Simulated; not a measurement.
## Quasiparticle gap of PdS2 (layers cut from the bulk crystal)

Aim: the quasiparticle gap of PdS2 (layers cut from the bulk crystal), starting from PBEsol.

Program: an electronic-structure code. Level of theory: PBEsol, then G0W0 on it, plane waves, PAW. Results are calculated unless marked as measured.

**1. The starting structure**

The cell holds 6 atoms: 4 S and 2 Pd. Its edges and angles: a = 5.460 Å, b = 5.541 Å, c = 29.500 Å, α = 90.0°, β = 90.0°, γ = 90.0°. It derives from PdS2. Vacuum lies along c.

The start is a generated structure, not a measured one. The default PAW set here is soft_2. Its files were made with PBE. The Coulomb interaction is cut off across the vacuum.

**2. Relaxing the structure**

The structure is relaxed first.

This step: DFT, PBEsol-D3(BJ), plane waves, PAW.

input.yaml reads:

```yaml
crystal:
  lattice:
    - [5.46, 0.0, 0.0]
    - [0.0, 5.541, 0.0]
    - [0.0, 0.0, 29.5]
  atoms:
    - { symbol: S, position: [0.393, 0.888, 0.4808533869] }
    - { symbol: S, position: [0.107, 0.388, 0.4808533869] }
    - { symbol: Pd, position: [0.5, 0.5, 0.5] }
    - { symbol: Pd, position: [0.0, 0.0, 0.5] }
    - { symbol: S, position: [0.607, 0.112, 0.5191466131] }
    - { symbol: S, position: [0.893, 0.612, 0.5191466131] }
  periodic: [true, true, false]
kpoints:
  mp_grid: { grid: [4, 4, 1] }
hamiltonian:
  xc: pbesol
  dispersion: d3bj
scf:
  occupations: { method: fermi_dirac, width: 0.02 }
relax:
  f_tol: 0.01
  max_steps: 100
  cell: {}
```

Started as:

```sh
$ dft run input.yaml --threads 4 --pin off --max-ram 17510MiB --backend cpu --events-out ev --progress --plain --runs-dir out
```

Numbers of over 12 decimals in the logs are rounded to 6 here.

What it wrote:

```text
Engine: dft, aarch64-unknown-linux-gnu
Pseudopotentials: kind: paw
Pseudopotential: S, paw, valence charge 6, recommended cutoff 420 eV (normal), S.paw
Pseudopotential: Pd, paw, valence charge 18, recommended cutoff 420 eV (normal), Pd.paw
Functional definition: PBEsol
  exchange = pbesol_x
  correlation = pbesol_c
Crystal: 6 atoms, lattice volume = 892.489 Å³
Basis set: ecut = 420 eV, 17419 PW (Γ), exchange–correlation on 80×80×400 points (8 copies of the dense FFT grid, shifted against one another)
Bands: 36, of which v1, the nominal top of the filled ones, is band 30 counted from 1 (29 counted from 0)
Symmetry: 4 space group operations
Space group: P21/c (ITA 14), of the structure as read, at distance tolerance 9.6e-5 Å
k-points: 9 of 16
Non-local potential: S, projectors of the file, l = 0: 2, l = 1: 2, l = 2: 2
Non-local potential: Pd, projectors of the file, l = 0: 2, l = 1: 2, l = 2: 2, l = 3: 1
PAW form: soft (Blöchl's): semilocal exchange-correlation on the pseudo side does not see the compensation charge
PAW frozen core: S, regenerated for the run's functional, and the local potential with it (the file was generated under x = pbe(κ = 0.804, μ = 0.219515), c = pbe(β = 0.066725))
PAW frozen core: Pd, regenerated for the run's functional, and the local potential with it (the file was generated under x = pbe(κ = 0.804, μ = 0.219515), c = pbe(β = 0.066725))
PAW one-centre angular grid: S, 110 points (default); XC on 64 Gauss nodes
PAW one-centre angular grid: Pd, 590 points (default); XC on 64 Gauss nodes
Initial density: superposition of atomic densities (neutral atoms: chi_scale 0, normalization atom), corrected by the library's trained network
Initial wavefunctions: pseudopotential atomic-orbital guess
Functional: x = pbesol(κ = 0.804, μ = 0.123457), c = pbesol(β = 0.046)
SCF iter   1: F=—  HF=-17355.371138 eV  |F-HF|=—  |Δ(HF+E_count)|=         —  Δρ=2.53e-3  dr2=4.40e-2  ethr=1.77e-3  ⟨swp⟩=18.2  Hψ=2546  notcnv=0
preconditioner: auto → Resta (q_TF=auto, 1.740 Å⁻¹)  ε∞=2.0  [insulator: Δε(μ)=0.896 eV  Ē_g=8.324 eV  σ=0.020 eV  W_gap=1.00  n_scr=96 (ndim 8)  ℏωp=8.2 eV  f_vac=0.831  D(μ)=0.00/eV (n_scr^D=0)  ε∞_Penn≈2.0  vacuum switching on, ρ_ref=5.0e-3 e/Å³]
SCF iter   2: F=—  HF=-17355.367843 eV  |F-HF|=—  |Δ(HF+E_count)|=   3.30e-3  Δρ=1.42e-3  dr2=2.04e-2  ethr=7.33e-5  ⟨swp⟩=3.8  Hψ=903  notcnv=0  defer=16
SCF iter   3: F=—  HF=-17355.365362 eV  |F-HF|=—  |Δ(HF+E_count)|=   2.48e-3  Δρ=7.61e-4  dr2=3.91e-3  ethr=3.41e-5  ⟨swp⟩=3.3  Hψ=688  notcnv=0  defer=16
SCF iter   4: F=—  HF=-17355.365482 eV  |F-HF|=—  |Δ(HF+E_count)|=   1.21e-4  Δρ=3.52e-4  dr2=8.04e-4  ethr=6.52e-6  ⟨swp⟩=2.3  Hψ=502  notcnv=0  defer=16
SCF iter   5: F=—  HF=-17355.365597 eV  |F-HF|=—  |Δ(HF+E_count)|=   1.15e-4  Δρ=5.83e-5  dr2=1.85e-5  ethr=1.34e-6  ⟨swp⟩=3.2  Hψ=688  notcnv=0  defer=16
SCF iter   6: F=—  HF=-17355.365455 eV  |F-HF|=—  |Δ(HF+E_count)|=   1.42e-4  Δρ=1.53e-5  dr2=2.17e-6  ethr=3.09e-8  ⟨swp⟩=2.8  Hψ=657  notcnv=0  defer=16
SCF iter   7: F=-17355.365456 eV  HF=-17355.365456 eV  |F-HF|=7.36e-8  |Δ(HF+E_count)|=   1.23e-6  Δρ=1.53e-6  dr2=2.38e-8  ethr=1.67e-10  ⟨swp⟩=5.6  Hψ=2001  notcnv=0
SCF 1 converged in 7 iterations: F = -17355.365456 eV  dr2 = 2.38e-8
  greatest PAW one-centre occupation: 0.999 electrons in one spin orbital (limit 2), on the Pd atom at site 3 (counted from 0), in its partial waves of l = 0
relax step   1: F+E_penalty+E_count = -17355.36545611 eV  Δ(F+E_penalty+E_count) = +0.000e0 eV  max|allowed force component| = 6.192e-1 eV/Å  Δτ_max = 0.0000 Å  P = -0.105 N/m  Ω = 892.489 Å³  fix = [c, alpha, beta]  reactions: c -0.000 N/m; alpha +0.000 N/m/rad  (7 SCF iters, dr2 threshold 1.00e-7 eV, accepted)
[...]
relax step   2: F+E_penalty+E_count = -17355.44694765 eV  Δ(F+E_penalty+E_count) = -8.149e-2 eV  max|allowed force component| = 1.536e-1 eV/Å  Δτ_max = 0.0514 Å  P = -0.261 N/m  Ω = 879.003 Å³  energy of the carried Pulay correction = +3.436e-4 eV  fix = [c, alpha, beta]  reactions: c -0.000 N/m; alpha -0.000 N/m/rad  (6 SCF iters, dr2 threshold 6.00e-7 eV, accepted)
[...]
relax step   3: F+E_penalty+E_count = -17355.46016985 eV  Δ(F+E_penalty+E_count) = -1.322e-2 eV  max|allowed force component| = 3.928e-2 eV/Å  Δτ_max = 0.0376 Å  P = -0.098 N/m  Ω = 865.934 Å³  energy of the carried Pulay correction = +6.815e-4 eV  fix = [c, alpha, beta]  reactions: c -0.000 N/m; alpha +0.000 N/m/rad  (6 SCF iters, dr2 threshold 6.00e-7 eV, accepted)
[...]
relax step   4: F+E_penalty+E_count = -17355.46048996 eV  Δ(F+E_penalty+E_count) = -3.201e-4 eV  max|allowed force component| = 6.954e-3 eV/Å  Δτ_max = 0.0026 Å  P = -0.008 N/m  Ω = 865.315 Å³  energy of the carried Pulay correction = +6.977e-4 eV  fix = [c, alpha, beta]  reactions: c -0.000 N/m; alpha -0.000 N/m/rad  (5 SCF iters, dr2 threshold 9.64e-8 eV, accepted)
[...]
relax step   5: F+E_penalty+E_count = -17355.45981215 eV  Δ(F+E_penalty+E_count) = +6.778e-4 eV  max|allowed force component| = 7.016e-3 eV/Å  Δτ_max = 0.0000 Å  P = -0.008 N/m  Ω = 865.315 Å³  fix = [c, alpha, beta]  reactions: c -0.000 N/m; alpha -0.000 N/m/rad  stress off target by 1.96e-2 N/m on what of the cell is left free  SCF on the basis re-selected at this cell (its energy is not comparable with the rows above)  (6 SCF iters)
basis re-selected at this cell: Δ(F+E_penalty+E_count) = +6.778e-4 eV, ΔP = +0.001 N/m vs the last step (what re-selecting the basis moved, of the pressure what is left beyond the Pulay correction that the steps carried, after the strain that the cell walked since its last selection, with what the two solves' SCF thresholds leave and, on support functions, any second-order correction that the steps lacked; it is no measure of the basis error at this ecutwfc). The dense FFT grid was sized anew with the basis: this SCF ran on 36×40×200 points, the steps before it on 40×40×200, so part of this shift can come from that change (see relax.cell in the input reference). [rest of the remark cut]
SCF converged after 6 iterations
Free energy (F): -17355.459812 eV
Harris-Foulkes:  -17355.459812 eV  (|F-HF|=1.46e-10)
Internal energy: -17355.459812 eV  (E = F + TS)
E sigma→0 (E₀):  -17355.459812 eV
Fermi energy:    -4.889200 eV
--- Per-component energies (eV) ---
  E_band       = -1490.876197
  E_kinetic    = 1455.647982
  E_local      = -79355.675419  (includes V_loc(G=0)·N_el)
  E_nonlocal   = 552.468229
  E_hartree    = 38653.374430
  E_xc         = -718.959105
  E_vxc        = -770.533034  (∫ρ·V_xc dr)
  E_paw        = -9706.349066  (= ΣΔE_a)
  E_vpaw       = -679.533299  (= ΣTr[D̂ρ^β])
  E_aug_tail   = 0.000397  (compensation charges beyond the density's cutoff)
  E_ewald      = 31764.034413
  E_disp       = -0.854519  (pairwise vdW)
  E_core_change = 0.852845  (= ΣΔE_core)
  E_smearing   = -0.000000  (= −TS)
  E_closure    = -0.000000  (closes the sum)
  Σ components = -17355.459812   (vs F -17355.459812, Δ=0.00e0)
--- Forces (eV/Å), atoms counted from 1 ---
  atom   1  S      0.00701578    -0.00007096     0.00551483
  atom   2  S     -0.00701578    -0.00007096     0.00551483
  atom   3  Pd     0.00000000     0.00000000     0.00000000
  atom   4  Pd     0.00000000     0.00000000     0.00000000
  atom   5  S     -0.00701578     0.00007096    -0.00551483
  atom   6  S      0.00701578     0.00007096    -0.00551483
  max |Σ_I F_I| component: 0.00e0 eV/Å
--- 2D stress c σ (N/m, compression-positive) ---
       -0.019556      -0.000000      -0.000000
       -0.000000       0.004419       0.000000
       -0.000000       0.000000      -0.000000
  P = ½ c Tr σ = -0.0076 N/m
--- Relaxed structure (4 steps of the walk, 4 accepted, 1 SCFs on fresh bases) ---
  F+E_penalty+E_count = -17355.45981215 eV   max|allowed force component| = 7.016e-3 eV/Å   (the final SCF, on the basis selected at the relaxed cell)
  cell:  # Å, volume = 865.3155 Å³
    - [5.358973, 0, 0]
    - [0, 5.473573, 0]
    - [0, 0, 29.5]
  atoms:
    - { symbol: S, position: [0.396071, 0.888280, 0.478009] }
    - { symbol: S, position: [0.103929, 0.388280, 0.478009] }
    - { symbol: Pd, position: [0.5, 0.5, 0.5] }
    - { symbol: Pd, position: [0, 0, 0.5] }
    - { symbol: S, position: [0.603929, 0.111720, 0.521991] }
    - { symbol: S, position: [0.896071, 0.611720, 0.521991] }
```

Run time: 25 s. Hardware: 4 threads of Arm Neoverse V1, shared host; peak memory 1.3 GiB.

Relaxation path:

| step | energy less that of the first step (eV) | largest force component (eV/Å) | volume (Å³) |
| --- | --- | --- | --- |
| 1 | 0.0000 | 0.6192 | 892.49 |
| 2 | -0.0815 | 0.1536 | 879.00 |
| 3 | -0.0947 | 0.0393 | 865.93 |
| 4 | -0.0950 | 0.0070 | 865.32 |
| 5* | -0.0944 | 0.0070 | 865.32 |

Relaxation steps marked * repeat the geometry before them on a plane-wave basis chosen anew for their cell, so energy and pressure can jump there.

Forces are held to the 4 operations that the run works with; a distortion that breaks them can't arise in this run.

| cell as run | before | after | change |
| --- | --- | --- | --- |
| a (Å) | 5.460 | 5.359 | -1.9 % |
| b (Å) | 5.541 | 5.474 | -1.2 % |

The atoms that moved most (Å, along periodic axes as changes of fractional coordinates times the final cell, across vacuum about the mean position):

| atom | dx | dy | dz | length |
| --- | --- | --- | --- | --- |
| S2 | -0.016 | 0.002 | -0.084 | 0.086 |
| S1 | 0.016 | 0.002 | -0.084 | 0.086 |
| S6 | 0.016 | -0.002 | 0.084 | 0.086 |
| S5 | -0.016 | -0.002 | 0.084 | 0.086 |

The relaxed structure:

```cif
data_structure
_symmetry_space_group_name_H-M 'P 1'
_symmetry_Int_Tables_number 1
_cell_length_a 5.3590
_cell_length_b 5.4736
_cell_length_c 29.5000
_cell_angle_alpha 90.000
_cell_angle_beta 90.000
_cell_angle_gamma 90.000
_cell_volume 865.32
loop_
_atom_site_label
_atom_site_type_symbol
_atom_site_fract_x
_atom_site_fract_y
_atom_site_fract_z
_atom_site_occupancy
S1 S 0.39607 0.88828 0.47801 1
S2 S 0.10393 0.38828 0.47801 1
Pd3 Pd 0.50000 0.50000 0.50000 1
Pd4 Pd 0.00000 0.00000 0.50000 1
S5 S 0.60393 0.11172 0.52199 1
S6 S 0.89607 0.61172 0.52199 1
```

**3. Bands along the symmetry lines**

Levels along a band path and on the mesh show where this functional puts the band edges.

This step: DFT, PBEsol, plane waves, PAW.

The cell differs from the one that the last finished run ended in (c 29.500 → 25.800 Å).

input.yaml reads:

```yaml
crystal:
  lattice:
    - [5.3589725891, 0.0, 0.0]
    - [0.0, 5.4735729387, 0.0]
    - [0.0, 0.0, 25.8]
  atoms:
    - { symbol: S, position: [0.396071187, 0.8882803099, 0.4748556201] }
    - { symbol: S, position: [0.103928813, 0.3882803099, 0.4748556201] }
    - { symbol: Pd, position: [0.5, 0.5, 0.5] }
    - { symbol: Pd, position: [0.0, 0.0, 0.5] }
    - { symbol: S, position: [0.603928813, 0.1117196901, 0.5251443799] }
    - { symbol: S, position: [0.896071187, 0.6117196901, 0.5251443799] }
  periodic: [true, true, false]
kpoints:
  mp_grid: { grid: [4, 4, 1] }
  band_path:
    path: [[0, 0, 0], [0.5, 0, 0], [0.5, 0.5, 0], [0, 0.5, 0], [0, 0, 0]]
    npoints: 10
hamiltonian:
  xc: pbesol
scf:
  occupations: { method: fermi_dirac, width: 0.02 }
  n_extra_bands: 6
output:
  eigenvalues: true
  forces: true
  stress: true
  write_density: true
  write_potential: true
  elf: true
  volumetric_format: npy
```

What it wrote:

```text
[...]
Crystal: 6 atoms, lattice volume = 756.784 Å³
Basis set: ecut = 420 eV, 14725 PW (Γ), exchange–correlation on 72×80×360 points (8 copies of the dense FFT grid, shifted against one another)
Bands: 36, of which v1, the nominal top of the filled ones, is band 30 counted from 1 (29 counted from 0)
Symmetry: 4 space group operations
[...]
k-points: 9 of 16
[...]
SCF iter   1: F=—  HF=-17354.609732 eV  |F-HF|=—  |Δ(HF+E_count)|=         —  Δρ=2.57e-3  dr2=3.92e-2  ethr=1.77e-3  ⟨swp⟩=17.1  Hψ=2531  notcnv=0
[...]
SCF iter   7: F=-17354.605292 eV  HF=-17354.605292 eV  |F-HF|=5.52e-9  |Δ(HF+E_count)|=   7.35e-9  Δρ=3.43e-6  dr2=7.82e-8  ethr=1.67e-10  ⟨swp⟩=24.7  Hψ=4309  notcnv=0
SCF 1 converged in 7 iterations: F = -17354.605292 eV  dr2 = 7.82e-8
[...]
NSCF: frozen V_eff on 41 k-points
SCF converged after 7 iterations
Free energy (F): -17354.605292 eV
[...]
Internal energy: -17354.605292 eV  (E = F + TS)
E sigma→0 (E₀):  -17354.605292 eV
Fermi energy:    -4.889393 eV
[...]
--- Forces (eV/Å), atoms counted from 1 ---
  atom   1  S      0.00773587     0.00151391    -0.00720118
  atom   2  S     -0.00773587     0.00151391    -0.00720118
  atom   3  Pd     0.00000000     0.00000000     0.00000000
  atom   4  Pd     0.00000000    -0.00000000     0.00000000
  atom   5  S     -0.00773587    -0.00151391     0.00720118
  atom   6  S      0.00773587    -0.00151391     0.00720118
  max |Σ_I F_I| component: 0.00e0 eV/Å
--- 2D stress c σ (N/m, compression-positive) ---
        0.486081       0.000000       0.000000
        0.000000       0.505791       0.000000
        0.000000       0.000000       0.000000
  P = ½ c Tr σ = 0.4959 N/m
--- Band table (eV; the first three rows and the last of 9) ---
  k-point 0: bands = [... 26 lower, -7.1378, -6.4944, -6.4349, -5.5899, -3.3842, -3.1912, -2.9456, -2.2420, ... 2 higher]
  k-point 1: bands = [... 26 lower, -7.1560, -6.6857, -6.4097, -5.6740, -3.5812, -3.5283, -3.0397, -2.3238, ... 2 higher]
  k-point 2: bands = [... 26 lower, -6.8970, -6.8970, -5.8844, -5.8844, -3.6737, -3.6737, -2.9617, -2.9617, ... 2 higher]
  k-point 8: bands = [... 26 lower, -6.9536, -6.9536, -6.5175, -6.5175, -4.1958, -4.1958, -2.1052, -2.1052, ... 2 higher]
```

Elapsed: 15 s, on 4 threads; peak memory 1.2 GiB.

The column dr2 measures how far the density is from self-consistency, as an energy; F and HF (Harris–Foulkes) agree once it is small.

This step gave:

```yaml
filled_bands: 30
gap: 1.388 eV
valence_top_at: k = (0.300, 0.000, 0.000)
conduction_bottom_at: S
least_direct_gap: 1.704 eV
cell_height: 25.8 Å
thickness_between_outer_atoms: 1.297 Å
ionisation_potential_top_face: 5.583 eV
electron_affinity_top_face: 4.196 eV
```

Over mesh and path the gap is 1.388 eV, from k = (0.300, 0.000, 0.000) to k = (0.500, 0.500, 0.000). The least direct gap found is 1.704 eV, at k = (0.400, 0.000, 0.000). On the 4×4×1 mesh alone the same run gives 1.394 eV, so that mesh misses an edge of PBEsol: 1.394 − 1.388 = +0.006 eV.

Electronic bands along the path, in eV, zero at the top of the highest nominally filled band:

| point | band 27 | band 28 | band 29 | band 30 | band 31 | band 32 | band 33 | band 34 |
| --- | --- | --- | --- | --- | --- | --- | --- | --- |
| Γ | -1.55 | -0.91 | -0.85 | -0.01 | 2.20 | 2.39 | 2.64 | 3.34 |
| halfway | -1.64 | -1.14 | -0.78 | -0.01 | 1.86 | 2.27 | 2.77 | 2.97 |
| X | -1.50 | -1.50 | -0.18 | -0.18 | 1.72 | 1.72 | 3.14 | 3.14 |
| halfway | -1.48 | -1.48 | -0.49 | -0.49 | 1.70 | 1.70 | 3.19 | 3.19 |
| S | -1.37 | -1.37 | -0.93 | -0.93 | 1.39 | 1.39 | 3.48 | 3.48 |
| halfway | -1.16 | -1.16 | -0.67 | -0.67 | 1.54 | 1.54 | 3.08 | 3.08 |
| Y | -1.31 | -1.31 | -0.30 | -0.30 | 1.91 | 1.91 | 2.62 | 2.62 |
| halfway | -1.57 | -1.10 | -0.83 | -0.09 | 2.00 | 2.06 | 2.54 | 3.26 |
| Γ | -1.55 | -0.91 | -0.85 | -0.01 | 2.20 | 2.39 | 2.64 | 3.34 |

ELF in the ca plane at fractional y = 0.000, with atoms of Pd within 0.2 Å of it. It is the smooth field of the valence electrons, not physical close to the nuclei.

Ten even steps from '0' (0.00) to '9' (0.93), each cell a mean:
```
00000000000000000012355455321000000000000000
00000000000000000012234443211000000000000000
00000000000000000000122234432100000000000000
00000000000000000000013578876310000000000000
00000000000000000001114678998741000000000000
00000000000000001345556777999852100000000000
00000000000000014689888888999852100000000000
00000000000000025799988876777531000000000000
00000000000000014799987753332100000000000000
00000000000000002478988741000000000000000000
00000000000000000135665421100000000000000000
00000000000000000012222333210000000000000000
00000000000000000001235555321000000000000000
00000000000000000012355345321000000000000000
```
Columns run along c (16.0 Å, from fractional 0.18 to 0.80 of the cell), rows up along a (5.4 Å). Atoms in or near the plane, at fractional coordinates: Pd at (0.50, 0.00).

Valence density in the ca plane at fractional y = 0.000, with atoms of Pd within 0.2 Å of it. It is the smooth field of the valence electrons, not physical close to the nuclei.

Values in units of 1e0 e/Å³, 8 rows by 16 columns, each cell a mean:
```
0.0 0.0 0.0 0.0 0.0 0.0 0.0 0.6 7.2 1.5 0.0 0.0 0.0 0.0 0.0 0.0
0.0 0.0 0.0 0.0 0.0 0.0 0.0 0.1 0.7 0.4 0.1 0.0 0.0 0.0 0.0 0.0
0.0 0.0 0.0 0.0 0.0 0.0 0.0 0.1 0.5 0.8 0.1 0.0 0.0 0.0 0.0 0.0
0.0 0.0 0.0 0.0 0.0 0.0 0.0 0.4 0.8 0.8 0.2 0.0 0.0 0.0 0.0 0.0
0.0 0.0 0.0 0.0 0.0 0.0 0.1 0.8 0.8 0.3 0.1 0.0 0.0 0.0 0.0 0.0
0.0 0.0 0.0 0.0 0.0 0.0 0.1 0.6 0.6 0.1 0.0 0.0 0.0 0.0 0.0 0.0
0.0 0.0 0.0 0.0 0.0 0.0 0.0 0.3 1.5 0.4 0.0 0.0 0.0 0.0 0.0 0.0
0.0 0.0 0.0 0.0 0.0 0.0 0.0 0.8 9.9 2.1 0.0 0.0 0.0 0.0 0.0 0.0
```
Columns run along c (16.0 Å, from fractional 0.18 to 0.80 of the cell), rows up along a (5.4 Å). Atoms in or near the plane, at fractional coordinates: Pd at (0.50, 0.00).

[end of part 1 of 2]

[Paths, hosts, dates, memory and timing lines, banners, echoed tables and standing remarks are left out of the program output.]

[Logs are printed without paths, hosts, clocks, repeated set-up lines and the standing remarks that a program may print on its own settings, such as how far it seeks lower states.]

[Runs of the session that timed out or met a known fault of the program may be left out.]

[Cells called generated may have been cut or substituted from an entry of the Crystallography Open Database or the Materials Project.]

[Hosts, paths, dates, database ids (printed as entryN), source tags and the programs' standing remarks are cut or masked in the printed files.]
